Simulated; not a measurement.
# AcBr3: band edges against volume, part 2 of 3

Wanted: the band edges of AcBr3 over a range of volumes.

DFT PBEsol, scalar-relativistic, plane waves, PAW.

So far, gap on the ground-state mesh (eV): step 2 (the cell as tabulated) 4.02; step 3 (curvature at the band edges) 4.02; step 4 (another volume, V/V0 1.05) 4.03; step 6 (curvature at the band edges, V/V0 1.05) 4.03.

The database entry behind the starting cell is an old determination (1948), so it need not match the best structure at ambient conditions.

## Step 7: Another volume, V/V0 1.025

The cell differs from the one that the last finished run ended in (a 8.280 → 8.137 Å, b 8.280 → 8.137 Å, c 4.678 → 4.729 Å).

File input.yaml:

```yaml
crystal:
  lattice:
    - [8.1366972345, 0.0, 0.0]
    - [-4.0683486173, 7.046586508, 0.0]
    - [0.0, 0.0, 4.7287620884]
  atoms:
    - { symbol: Ac, position: [0.3333333333, 0.6666666667, 0.25] }
    - { symbol: Ac, position: [0.6666666667, 0.3333333333, 0.75] }
    - { symbol: Br, position: [0.3868378523, 0.301079686, 0.25] }
    - { symbol: Br, position: [0.0857581664, 0.3868378523, 0.75] }
    - { symbol: Br, position: [0.698920314, 0.0857581664, 0.25] }
    - { symbol: Br, position: [0.6131621477, 0.698920314, 0.75] }
    - { symbol: Br, position: [0.9142418336, 0.6131621477, 0.25] }
    - { symbol: Br, position: [0.301079686, 0.9142418336, 0.75] }
kpoints:
  mp_grid: { grid: [3, 3, 6] }
hamiltonian:
  xc: pbesol
scf:
  occupations: { method: gaussian, width: 0.02 }
output:
  forces: true
  stress: true
  eigenvalues: true
relax:
  adjacent_minimum: "off"
  f_tol: 0.001
  max_steps: 60
  cell: { stress_tol: 0.02, fix: [volume] }
```

Launch:

```bash
$ dft run input.yaml --threads 4 --pin off --max-ram 9216MiB --backend cpu --events-out ev --progress --plain --runs-dir out
```

Elapsed: 39 s, on 4 threads of Arm Neoverse V1, shared host; peak memory 1.4 GiB.

Step by step:

```csv
step,energy less that of the first step (eV),largest force component (eV/Å),pressure (GPa),volume (Å³)
1,0.0000,0.0941,-1.41,271.13
2,-0.0115,0.0092,-0.95,271.13
3,-0.0124,0.0064,-0.93,271.13
4,-0.0127,0.0038,-0.94,271.13
5,-0.0127,0.0008,-0.94,271.13
6*,-0.0127,0.0008,-0.94,271.13
```

Relaxation steps marked * repeat the geometry before them on a plane-wave basis chosen anew for their cell, so energy and pressure can jump there.

Forces are held to the 12 operations that the run works with; a distortion that breaks them can't arise in this run.

```
conventional cell, symmetrised  before  after  change
                         a (Å)   8.137  8.190  +0.7 %
                         b (Å)   8.137  8.190  +0.7 %
                         c (Å)   4.729  4.667  -1.3 %
              volume (Å³/atom)   33.89  33.89  -0.0 %
```

The atoms that moved most (Å, as changes of fractional coordinates times the final cell):

| atom | dx | dy | dz | length |
| --- | --- | --- | --- | --- |
| Br8 | 0.029 | -0.002 | 0.000 | 0.029 |
| Br4 | -0.012 | 0.026 | 0.000 | 0.029 |
| Br3 | 0.016 | 0.023 | 0.000 | 0.029 |
| Br5 | -0.029 | 0.002 | 0.000 | 0.029 |
| Br6 | -0.016 | -0.023 | 0.000 | 0.029 |
| Br7 | 0.012 | -0.026 | 0.000 | 0.029 |

The relaxed structure:

```cif
data_structure
_symmetry_space_group_name_H-M 'P 1'
_symmetry_Int_Tables_number 1
_cell_length_a 8.1901
_cell_length_b 8.1901
_cell_length_c 4.6673
_cell_angle_alpha 90.000
_cell_angle_beta 90.000
_cell_angle_gamma 120.000
_cell_volume 271.13
loop_
_atom_site_label
_atom_site_type_symbol
_atom_site_fract_x
_atom_site_fract_y
_atom_site_fract_z
_atom_site_occupancy
Ac1 Ac 0.33333 0.66667 0.25000 1
Ac2 Ac 0.66667 0.33333 0.75000 1
Br3 Br 0.39049 0.30439 0.25000 1
Br4 Br 0.08610 0.39049 0.75000 1
Br5 Br 0.69561 0.08610 0.25000 1
Br6 Br 0.60951 0.69561 0.75000 1
Br7 Br 0.91390 0.60951 0.25000 1
Br8 Br 0.30439 0.91390 0.75000 1
```

The relaxation ends with a largest force component of 7.5e-4 eV/Å.

## Step 8: Band mesh and path, V/V0 1.025

File input.yaml:

```yaml
crystal:
  lattice:
    - [8.1900989918, 0.0, 0.0]
    - [-4.0950494959, 7.0928337864, 0.0]
    - [0.0, 0.0, 4.6672974001]
  atoms:
    - { symbol: Ac, position: [0.3333333333, 0.6666666667, 0.25] }
    - { symbol: Ac, position: [0.6666666667, 0.3333333333, 0.75] }
    - { symbol: Br, position: [0.3904884638, 0.304391025, 0.25] }
    - { symbol: Br, position: [0.0860974388, 0.3904884638, 0.75] }
    - { symbol: Br, position: [0.695608975, 0.0860974388, 0.25] }
    - { symbol: Br, position: [0.6095115362, 0.695608975, 0.75] }
    - { symbol: Br, position: [0.9139025612, 0.6095115362, 0.25] }
    - { symbol: Br, position: [0.304391025, 0.9139025612, 0.75] }
kpoints:
  mp_grid: { grid: [3, 3, 6] }
  band_path:
    path:
      - [[0.0, 0.0, 0.0], [0.5, 0.0, 0.0], [0.33333333, 0.33333333, 0.0], [0.0, 0.0, 0.0], [0.0, 0.0, 0.5], [0.5, 0.0, 0.5], [0.33333333, 0.33333333, 0.5], [0.0, 0.0, 0.5]]
      - [[0.5, 0.0, 0.5], [0.5, 0.0, 0.0]]
      - [[0.33333333, 0.33333333, 0.5], [0.33333333, 0.33333333, 0.0]]
    npoints: 8
hamiltonian:
  xc: pbesol
scf:
  occupations: { method: gaussian, width: 0.01 }
  n_extra_bands: 14
output:
  eigenvalues: true
  boltztrap: { nscf_kmesh: [6, 6, 8] }
checkpoint:
  read: start.run
  write: ck
  compress: false
  write_wavefunctions: false
  write_every: 100000
```

The job ended after 38 s (4 threads; peak memory 1.7 GiB; 2.5 min of CPU time).

Electronic bands along the path, in eV, zero at the Fermi level of the run; v1 is the highest filled band, c1 the lowest empty one:

```
    point     v4     v3     v2     v1    c1    c2    c3    c4
        Γ  -2.47  -2.09  -2.01  -2.01  2.01  2.58  2.58  2.71
  halfway  -2.37  -2.29  -2.25  -2.03  2.20  2.47  2.67  2.97
        M  -2.59  -2.55  -2.30  -2.00  2.33  2.47  2.68  2.91
  halfway  -2.58  -2.48  -2.25  -2.05  2.39  2.48  2.71  2.83
        K  -2.70  -2.37  -2.16  -2.16  2.49  2.49  2.62  2.75
  halfway  -2.50  -2.29  -2.21  -2.06  2.24  2.52  2.60  3.05
        Γ  -2.47  -2.09  -2.01  -2.01  2.01  2.58  2.58  2.71
  halfway  -2.77  -2.57  -2.29  -2.29  2.41  2.64  2.64  3.37
        A  -2.48  -2.48  -2.48  -2.48  3.45  3.45  3.45  3.45
  halfway  -2.50  -2.50  -2.40  -2.40  3.27  3.27  3.46  3.46
        L  -2.45  -2.45  -2.28  -2.28  3.10  3.10  3.49  3.49
  halfway  -2.44  -2.44  -2.29  -2.29  3.18  3.18  3.45  3.45
        H  -2.42  -2.42  -2.31  -2.31  3.28  3.28  3.40  3.40
  halfway  -2.48  -2.48  -2.38  -2.38  3.28  3.28  3.43  3.43
        A  -2.48  -2.48  -2.48  -2.48  3.45  3.45  3.45  3.45
jump to L  -2.45  -2.45  -2.28  -2.28  3.10  3.10  3.49  3.49
  halfway  -2.46  -2.31  -2.30  -2.17  2.65  2.75  2.92  3.27
        M  -2.59  -2.55  -2.30  -2.00  2.33  2.47  2.68  2.91
jump to H  -2.42  -2.42  -2.31  -2.31  3.28  3.28  3.40  3.40
  halfway  -2.53  -2.36  -2.21  -2.21  2.76  2.76  2.92  3.29
        K  -2.70  -2.37  -2.16  -2.16  2.49  2.49  2.62  2.75
```

On this path the gap is nearly direct (within 0.01 eV), 4.01 eV, with the valence top at M and the conduction bottom at Γ.

## Step 9: Curvature at the band edges, V/V0 1.025

input.yaml, the sections that differ from step 8:

```yaml
kpoints:
  mp_grid: { grid: [3, 3, 6] }
output:
  eigenvalues: true
  eigenstates:
    kpoints:
      - [0.0, 0.0, 0.0]
      - [0.010427958, -0.005213979, 0.0]
      - [0.0, 0.009030876, 0.0]
      - [0.0, 0.0, 0.005942588]
      - [0.00737368, 0.002698954, 0.0]
      - [0.00737368, -0.010072634, 0.0]
      - [0.00737368, -0.00368684, 0.004202044]
      - [0.00737368, -0.00368684, -0.004202044]
      [... 151 more points cut here ...]
# crystal, hamiltonian, scf, checkpoint: as in step 8
```

It took 78 s on 4 threads; peak memory 2.7 GiB.

Principal masses from central differences at 0.008 and 0.03 1/Å; none where several bands meet, where no mass tensor could be fitted or where the gap at the point is too small for a parabola. Band extrema:

```csv
band,point,k1,k2,k3,valleys in the zone,degeneracy,E - E_VBM (eV),direct gap there (eV),m1 (m_e),m2 (m_e),m3 (m_e),DOS mass of one valley (m_e),conductivity mass (m_e),non-parabolicity (1/eV)
conduction,Γ,0,0,0,1,1,4.006,4.014,0.843,0.843,0.869,0.852,0.852,-
valence,M,0,-0.5,0,3,1,0,4.328,1.09,1.31,2.52,1.53,1.44,-
valence,Γ,0,0,0,1,2,-0.0081,4.014,-,-,-,-,-,-
```

At V/V0 = 1.025 the gap is 4.01 eV, from M to Γ, against 4.01 eV (M to Γ) at 1.05.

## Step 10: Another volume, V/V0 0.975

The cell differs from the one that the last finished run ended in (a 8.190 → 8.002 Å, b 8.190 → 8.002 Å, c 4.667 → 4.651 Å).

File input.yaml:

```yaml
crystal:
  lattice:
    - [8.0021816627, 0.0, 0.0]
    - [-4.0010908314, 6.9300926056, 0.0]
    - [0.0, 0.0, 4.6505863719]
  atoms:
    - { symbol: Ac, position: [0.3333333333, 0.6666666667, 0.25] }
    - { symbol: Ac, position: [0.6666666667, 0.3333333333, 0.75] }
    - { symbol: Br, position: [0.3868378523, 0.301079686, 0.25] }
    - { symbol: Br, position: [0.0857581664, 0.3868378523, 0.75] }
    - { symbol: Br, position: [0.698920314, 0.0857581664, 0.25] }
    - { symbol: Br, position: [0.6131621477, 0.698920314, 0.75] }
    - { symbol: Br, position: [0.9142418336, 0.6131621477, 0.25] }
    - { symbol: Br, position: [0.301079686, 0.9142418336, 0.75] }
kpoints:
  mp_grid: { grid: [3, 3, 6] }
hamiltonian:
  xc: pbesol
scf:
  occupations: { method: gaussian, width: 0.02 }
output:
  forces: true
  stress: true
  eigenvalues: true
relax:
  adjacent_minimum: "off"
  f_tol: 0.001
  max_steps: 60
  cell: { stress_tol: 0.02, fix: [volume] }
```

The job ended after 31 s (4 threads; peak memory 1.3 GiB; 1.9 min of CPU time).

Step by step:

```csv
step,energy less that of the first step (eV),largest force component (eV/Å),pressure (GPa),volume (Å³)
1,0.0000,0.1039,0.73,257.90
2,-0.0083,0.0204,0.23,257.90
3,-0.0087,0.0008,0.31,257.90
4,-0.0087,0.0005,0.32,257.90
5*,-0.0087,0.0005,0.32,257.90
```

Relaxation steps marked * repeat the geometry before them on a plane-wave basis chosen anew for their cell, so energy and pressure can jump there.

The run keeps the 12 symmetry operations that it works with, so distortions that break them were not tested.

| conventional cell, symmetrised | before | after | change |
| --- | --- | --- | --- |
| a (Å) | 8.002 | 8.007 | +0.1 % |
| b (Å) | 8.002 | 8.007 | +0.1 % |
| c (Å) | 4.651 | 4.645 | -0.1 % |
| volume (Å³/atom) | 32.24 | 32.24 | -0.0 % |

The atoms that moved most (Å, as changes of fractional coordinates times the final cell):

```
atom      dx      dy     dz  length
 Br4   0.012  -0.024  0.000   0.027
 Br3  -0.015  -0.023  0.000   0.027
 Br5   0.027  -0.002  0.000   0.027
 Br8  -0.027   0.002  0.000   0.027
 Br6   0.015   0.023  0.000   0.027
 Br7  -0.012   0.024  0.000   0.027
```

The relaxed structure:

```cif
data_structure
_symmetry_space_group_name_H-M 'P 1'
_symmetry_Int_Tables_number 1
_cell_length_a 8.0072
_cell_length_b 8.0072
_cell_length_c 4.6447
_cell_angle_alpha 90.000
_cell_angle_beta 90.000
_cell_angle_gamma 120.000
_cell_volume 257.90
loop_
_atom_site_label
_atom_site_type_symbol
_atom_site_fract_x
_atom_site_fract_y
_atom_site_fract_z
_atom_site_occupancy
Ac1 Ac 0.33333 0.66667 0.25000 1
Ac2 Ac 0.66667 0.33333 0.75000 1
Br3 Br 0.38335 0.29783 0.25000 1
Br4 Br 0.08552 0.38335 0.75000 1
Br5 Br 0.70217 0.08552 0.25000 1
Br6 Br 0.61665 0.70217 0.75000 1
Br7 Br 0.91448 0.61665 0.25000 1
Br8 Br 0.29783 0.91448 0.75000 1
```

The relaxation ends with a largest force component of 5.3e-4 eV/Å.

## Step 11: Band mesh and path, V/V0 0.975

File input.yaml:

```yaml
crystal:
  lattice:
    - [8.0072314954, 0.0, 0.0]
    - [-4.0036157477, 6.934465889, 0.0]
    - [0.0, 0.0, 4.6447223532]
  atoms:
    - { symbol: Ac, position: [0.3333333333, 0.6666666667, 0.25] }
    - { symbol: Ac, position: [0.6666666667, 0.3333333333, 0.75] }
    - { symbol: Br, position: [0.3833467737, 0.2978315303, 0.25] }
    - { symbol: Br, position: [0.0855152435, 0.3833467737, 0.75] }
    - { symbol: Br, position: [0.7021684697, 0.0855152435, 0.25] }
    - { symbol: Br, position: [0.6166532263, 0.7021684697, 0.75] }
    - { symbol: Br, position: [0.9144847565, 0.6166532263, 0.25] }
    - { symbol: Br, position: [0.2978315303, 0.9144847565, 0.75] }
kpoints:
  mp_grid: { grid: [3, 3, 6] }
  band_path:
    path:
      - [[0.0, 0.0, 0.0], [0.5, 0.0, 0.0], [0.33333333, 0.33333333, 0.0], [0.0, 0.0, 0.0], [0.0, 0.0, 0.5], [0.5, 0.0, 0.5], [0.33333333, 0.33333333, 0.5], [0.0, 0.0, 0.5]]
      - [[0.5, 0.0, 0.5], [0.5, 0.0, 0.0]]
      - [[0.33333333, 0.33333333, 0.5], [0.33333333, 0.33333333, 0.0]]
    npoints: 8
hamiltonian:
  xc: pbesol
scf:
  occupations: { method: gaussian, width: 0.01 }
  n_extra_bands: 14
output:
  eigenvalues: true
  boltztrap: { nscf_kmesh: [6, 6, 8] }
checkpoint:
  read: start.run
  write: ck
  compress: false
  write_wavefunctions: false
  write_every: 100000
```

Elapsed: 32 s, on 4 threads; peak memory 1.6 GiB; 2.1 min of CPU time.

The electronic bands at the labelled points (eV, zero at the Fermi level of the run; v1 is the highest filled band, c1 the lowest empty one):

| point | v4 | v3 | v2 | v1 | c1 | c2 | c3 | c4 |
| --- | --- | --- | --- | --- | --- | --- | --- | --- |
| Γ | -2.56 | -2.02 | -1.98 | -1.98 | 1.98 | 2.68 | 2.68 | 2.87 |
| halfway | -2.38 | -2.34 | -2.19 | -2.00 | 2.22 | 2.53 | 2.78 | 2.98 |
| M | -2.57 | -2.55 | -2.32 | -2.00 | 2.36 | 2.56 | 2.71 | 2.98 |
| halfway | -2.58 | -2.44 | -2.26 | -2.06 | 2.44 | 2.58 | 2.79 | 2.82 |
| K | -2.70 | -2.31 | -2.18 | -2.18 | 2.61 | 2.61 | 2.64 | 2.73 |
| halfway | -2.53 | -2.25 | -2.24 | -2.03 | 2.28 | 2.58 | 2.68 | 3.09 |
| Γ | -2.56 | -2.02 | -1.98 | -1.98 | 1.98 | 2.68 | 2.68 | 2.87 |
| halfway | -2.77 | -2.66 | -2.31 | -2.31 | 2.42 | 2.69 | 2.69 | 3.41 |
| A | -2.48 | -2.48 | -2.48 | -2.48 | 3.50 | 3.50 | 3.50 | 3.50 |
| halfway | -2.50 | -2.50 | -2.40 | -2.40 | 3.35 | 3.35 | 3.55 | 3.55 |
| L | -2.45 | -2.45 | -2.27 | -2.27 | 3.19 | 3.19 | 3.65 | 3.65 |
| halfway | -2.43 | -2.43 | -2.29 | -2.29 | 3.29 | 3.29 | 3.60 | 3.60 |
| H | -2.41 | -2.41 | -2.31 | -2.31 | 3.47 | 3.47 | 3.49 | 3.49 |
| halfway | -2.48 | -2.48 | -2.39 | -2.39 | 3.37 | 3.37 | 3.51 | 3.51 |
| A | -2.48 | -2.48 | -2.48 | -2.48 | 3.50 | 3.50 | 3.50 | 3.50 |
| jump to L | -2.45 | -2.45 | -2.27 | -2.27 | 3.19 | 3.19 | 3.65 | 3.65 |
| halfway | -2.48 | -2.33 | -2.27 | -2.14 | 2.73 | 2.84 | 3.00 | 3.35 |
| M | -2.57 | -2.55 | -2.32 | -2.00 | 2.36 | 2.56 | 2.71 | 2.98 |
| jump to H | -2.41 | -2.41 | -2.31 | -2.31 | 3.47 | 3.47 | 3.49 | 3.49 |
| halfway | -2.51 | -2.33 | -2.21 | -2.21 | 2.84 | 2.84 | 3.00 | 3.41 |
| K | -2.70 | -2.31 | -2.18 | -2.18 | 2.61 | 2.61 | 2.64 | 2.73 |

The path shows a direct gap of 3.95 eV (valence top at Γ, conduction bottom at Γ).

## Step 12: Curvature at the band edges, V/V0 0.975

input.yaml, the sections that differ from step 11:

```yaml
kpoints:
  mp_grid: { grid: [3, 3, 6] }
output:
  eigenvalues: true
  eigenstates:
    kpoints:
      - [0.0, 0.0, 0.0]
      - [0.010195124, -0.005097562, 0.0]
      - [0.0, 0.008829236, 0.0]
      - [0.0, 0.0, 0.005913844]
      - [0.007209041, 0.002638692, 0.0]
      - [0.007209041, -0.009847733, 0.0]
      - [0.007209041, -0.003604521, 0.004181719]
      - [0.007209041, -0.003604521, -0.004181719]
      [... 151 more points cut here ...]
# crystal, hamiltonian, scf, checkpoint: as in step 11
```

It took 65 s on 4 threads; peak memory 2.5 GiB; 4.3 min of CPU time.

Principal masses from central differences at 0.008 and 0.03 1/Å; none where several bands meet, where no mass tensor could be fitted or where the gap at the point is too small for a parabola. Band extrema:

```
      band  point  k1    k2  k3  valleys in the zone  degeneracy  E - E_VBM (eV)  direct gap there (eV)  m1 (m_e)  m2 (m_e)  m3 (m_e)  DOS mass of one valley (m_e)  conductivity mass (m_e)  non-parabolicity (1/eV)
conduction      Γ   0     0   0                    1           1           3.951                  3.951     0.707     0.707     0.788                         0.733                    0.732                        -
   valence      Γ   0     0   0                    1           2               0                  3.951         -         -         -                             -                        -                        -
   valence      M   0  -0.5   0                    3           1         -0.0258                  4.364      1.12      1.22      4.61                          1.85                     1.56                        -
```

At V/V0 = 0.975 the gap is 3.95 eV, from Γ to Γ, against 4.01 eV (M to Γ) at 1.025.

(Continued in part 3 of 3.)

[Launcher and loader lines and one remark on files are left out of these logs.]

[Logs are printed without paths, hosts, clocks, repeated set-up lines and the standing remarks that a program may print on its own settings, such as how far it seeks lower states.]

[Hosts, paths, dates, database ids (printed as entryN), source tags and the programs' standing remarks are cut or masked in the printed files.]
